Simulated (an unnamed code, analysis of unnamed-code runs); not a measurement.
# Does V_In go to the (100) surface of InS?, part 2 of 2

Question: does neutral V_In prefer the (100) surface of InS or the inside, and by how much? The same defect is put at one site in each of several layers from the top towards the middle of one slab. Model: a cell of 48 host atoms with 1 In taken out.

unnamed code; plane-wave PAW DFT, PBEsol; a slab with vacuum, neutral defects.

So far. Step 2 (The clean slab): On a dense mesh the slab's energy differs by 59 meV an atom, so the supercells take one more k-point along each vector. Step 3 (Does the supercell reconstruct?): Atoms end at most 0.17 Å from the small cell's positions, with the small cell's period kept: the change of k-points moves them, and the defects are built on these positions.

## 4. The defect, layer by layer (continued)

Level of this step: plane-wave PAW DFT, PBEsol, periodic cell with vacuum; relaxation of a neutral defect in a slab; PAW set soft_1 (unnamed code).

The steps of the relaxation:

```tsv
step	energy less that of the first step (eV)	largest force component (eV/Å)
1	0.0000	1.0438
2	-0.8508	0.5181
3	-1.1010	0.4601
4	-1.3991	0.9771
5	-1.7496	1.4496
6	-1.9817	1.2936
7	-1.8722	3.5990
8	-2.1467	0.7117
9	-2.2039	0.5103
10	-2.2166	0.7231
11	-2.2526	0.1607
12	-2.2804	0.3747
13	-2.3297	0.5090
14	-2.4119	0.3922
15	-2.4798	0.2985
16	-2.4936	0.2060
17	-2.5200	0.0692
18	-2.5210	0.0464
19	-2.5254	0.0230
```

Relaxation step 7 was tried and not accepted.

The atoms that moved most (Å, from the sites as typed, ahead of the random displacement, the mean shift of all atoms taken out):

```tsv
atom	dx	dy	dz	length
In34	-0.192	1.033	-0.758	1.296
In9	-1.147	0.061	0.418	1.222
S22	-0.378	0.827	0.097	0.914
S47	-0.530	-0.605	-0.422	0.908
In10	0.246	0.304	0.096	0.403
In30	0.191	-0.180	-0.154	0.304
S18	0.200	-0.188	0.067	0.283
S21	-0.001	0.248	0.116	0.274
```

Neighbours of the ideal centre at the end:

```tsv
atom	distance (Å)
S21	2.519
S47	2.872
S45	2.977
In8	3.382
In33	3.532
In10	3.738
In34	3.871
S43	4.072
S44	4.129
```

Among the atoms that came to bonding distance: S22–S47 2.06 Å (from 3.43).

All relaxations:

```tsv
layer	depth (Å)	moment (μB)	outcome	structures computed	largest displacement from the input (Å)	time
1	0.72	1	converged	19	1.30	33 s
1	0.72	3	converged	16	0.86	26 s
2	1.93	1	converged	37	1.12	61 s
2	1.93	3	converged	14	1.45	24 s
3	4.22	1	converged	16	0.92	26 s
3	4.22	3	converged	13	0.74	22 s
```

The relaxation ends 54 meV an atom lower than the displaced start, with a largest force component of 0.023 eV/Å.

## 5. Energies and states

Single points on the relaxed structures give the energies, all at one sampling, and show where the defect's states lie.

layer1_M1.point.pbesol/input.yaml reads:

```yaml
crystal:
  lattice:
    - [9.413942, 0.0, 0.0]
    - [0.0, 10.651148, 0.0]
    - [0.0, 0.0, 23.0]
  atoms:
    - { symbol: In, position: [0.27224602, 0.36794317, 0.31553254] }
    - { symbol: In, position: [0.24754334, 0.62650036, 0.31331544] }
[... 5 atom lines left out ...]
    - { symbol: In, position: [0.42512176, 0.88311122, 0.54305768] }
[... 1 atom line left out ...]
    - { symbol: In, position: [0.21039109, 0.64529224, 0.63936447] }
[... 10 atom lines left out ...]
    - { symbol: S, position: [0.26331143, 0.86969118, 0.6297954] }
[... 11 atom lines left out ...]
    - { symbol: In, position: [0.67654641, 0.61420401, 0.6272027] }
[... 11 atom lines left out ...]
    - { symbol: S, position: [0.76669757, 0.83818625, 0.62626659] }
[... 1 atom line left out ...]
    - { symbol: S, position: [0.46900539, 0.60352347, 0.70039845] }
basis:
  ecutwfc: 420
  xc_grid: 2
hamiltonian:
  xc: pbesol
  pseudopotentials: { kind: paw, paw: { folder: soft_1 }, xc_functional: pbe }
kpoints:
  mp_grid: { grid: [2, 2, 1] }
magnetization:
  spin_polarized: true
  initial_magnetization: 1
  spin_locking: { lock_magnetization: hard }
scf:
  occupations: { method: fermi_dirac, width: 0.01 }
  max_iter: 80
output:
  forces: true
  eigenvalues: true
  eigenstates: { localisation: true }
  populations: true
  write_density: true
  write_potential: true
  volumetric_format: npy
checkpoint:
  write: "../layer1_M1.point.pbesol.run"
  compress: false
  write_wavefunctions: false
  write_every: 100000
```

Launch:

```bash
> dft run input.yaml --threads 32 --pin off --max-ram 84787MiB --backend cuda --events-out ev --progress --plain --runs-dir out --max-vram 78GiB
```

Output:

```text
[...]
Crystal: 47 atoms, lattice volume = 2306.194 Å³
Basis set: ecut = 420 eV, 45061 PW (Γ), exchange–correlation on 128×144×320 points (8 copies of the dense FFT grid, shifted against one another)
Bands: 269, of which v1, the nominal top of the filled ones, is band 222 counted from 1 (221 counted from 0)
[...]
k-points: 4
[...]
SCF iter   2: F=—  HF=-148342.135767 eV  |F-HF|=—  |Δ(HF+E_count)|=    8.14e0  Δρ=8.08e-3 (↑8.01e-3 ↓8.08e-3)  dr2=9.07e0  dr2_m=2.14e-2  M=1.000 μB ∫|m|=1.025 μB  β_m=0.45  ethr=3.10e-3  ⟨swp⟩=3.0  H [...]
[...]
SCF iter   6: F=—  HF=-148339.889386 eV  |F-HF|=—  |Δ(HF+E_count)|=   8.41e-4  Δρ=1.22e-4 (↑1.22e-4 ↓1.22e-4)  dr2=2.22e-3  dr2_m=1.32e-5  M=1.000 μB ∫|m|=1.067 μB  β_m=0.62  ethr=3.35e-6  ⟨swp⟩=3.4   [...]
[...]
SCF iter  10: F=—  HF=-148339.892329 eV  |F-HF|=—  |Δ(HF+E_count)|=   1.84e-3  Δρ=2.79e-6 (↑2.72e-6 ↓2.79e-6)  dr2=1.09e-6  dr2_m=3.97e-9  M=1.000 μB ∫|m|=1.069 μB  β_m=0.64  ethr=2.75e-9  ⟨swp⟩=2.0   [...]
[...]
SCF 1 converged in 12 iterations: F = -148339.892330 eV  dr2 = 2.61e-8
[...]
SCF converged after 12 iterations
[...]
--- Löwdin populations: 47 sites ---
[...]
spilling = 0.003763 (of n_electrons = 443.000000)
[...]
```

Wall time 5.1 s (1 × NVIDIA GB200 with 32 threads of Arm Neoverse V2, shared host); peak memory 3.5 GiB; 57 s of CPU time.

From eigenstates.tsv, first k-point; energies on the run's zero. The participation number counts the atoms that a state is spread over, of 47; bands count from 0.

```tsv
spin	band	energy (eV)	occupation	participation	largest share on	share
down	215	0.086	1.00	14.3	S37	0.19
down	216	0.118	1.00	11.2	S13	0.20
down	217	0.158	1.00	9.0	S23	0.28
down	218	0.202	1.00	13.6	S12	0.19
down	219	0.212	1.00	12.6	S23	0.21
down	220	0.437	1.00	12.6	S19	0.12
down	221	1.278	0.00	10.2	In34	0.24
down	222	1.986	0.00	23.4	In24	0.10
down	223	2.195	0.00	29.6	In25	0.08
down	224	2.518	0.00	29.4	In11	0.07
down	225	2.629	0.00	27.0	In30	0.09
up	216	0.110	1.00	10.9	S13	0.21
up	217	0.150	1.00	7.0	S23	0.34
up	218	0.179	1.00	12.0	S12	0.22
up	219	0.202	1.00	10.8	S23	0.23
up	220	0.423	1.00	12.8	S19	0.12
up	221	1.010	1.00	9.5	In34	0.25
up	222	1.955	0.00	22.2	In24	0.10
up	223	2.177	0.00	31.0	In25	0.07
up	224	2.483	0.00	28.5	In11	0.07
up	225	2.619	0.00	26.7	In30	0.09
up	226	2.667	0.00	33.8	In5	0.07
```

Under PBEsol, periodic cell with vacuum at the first k-point of a 2×2×1 Γ-centred mesh, the highest filled state is spin up, spread over 10 of 47 atoms, and the lowest empty one, 0.27 eV above it, is spin down, spread over 10 of 47 atoms.

The largest moments in the atoms' spheres: In34 0.15, S44 0.09, S22 0.08, S20 0.06, S47 0.04, S18 0.03 μB.

Against the clean slab and In (body-centred tetragonal):

```tsv
layer	depth (Å)	total moment (μB)	formation energy (eV)	against the deepest layer (eV)
1	0.72	1	1.44	-1.07
1	0.72	3	3.02	0.52
2	1.93	1	2.53	0.02
2	1.93	3	4.11	1.61
3	4.22	1	2.51	0.00
3	4.22	3	3.72	1.21
```

## 6. Outcome

* highest less deepest of the layers obtained (PBEsol): -1.07 eV
* layer of the lowest energy (PBEsol), structures unlike: 1

Under PBEsol V_In is 1.07 eV lower in layer 1 than in layer 3, 4.2 Å down. But host atoms moved by over 1.2 Å in layer 1 at 1 μB (1.3 Å) and layer 2 at 3 μB (1.4 Å): the surface or the defect's shell rebuilt itself there, so the layers are not compared like for like and these differences are no segregation energies. The clean slab's gap at this sampling is 1.47 eV. Limits: neutral states alone; one site a layer, which need not be the same crystallographic site in every layer, at most four layers; one defect on one side of the slab, 9.4 Å from its images and with no dipole correction; the deepest layer of so thin a slab is not yet bulk, and the thickness was not varied; the in-plane lattice is the database's, not relaxed here; no adsorbates, no temperature.

[Logs are printed without paths, hosts, clocks, repeated set-up lines and the standing remarks that a program may print on its own settings, such as how far it seeks lower states.]

[Hosts, paths, dates, database ids (printed as entryN), source tags and the programs' standing remarks are cut or masked in the printed files.]

[Maps of the electrostatic potential energy from the unnamed code leave out the sawtooth potential of an applied field or a dipole correction, so their vacuum need not be flat.]
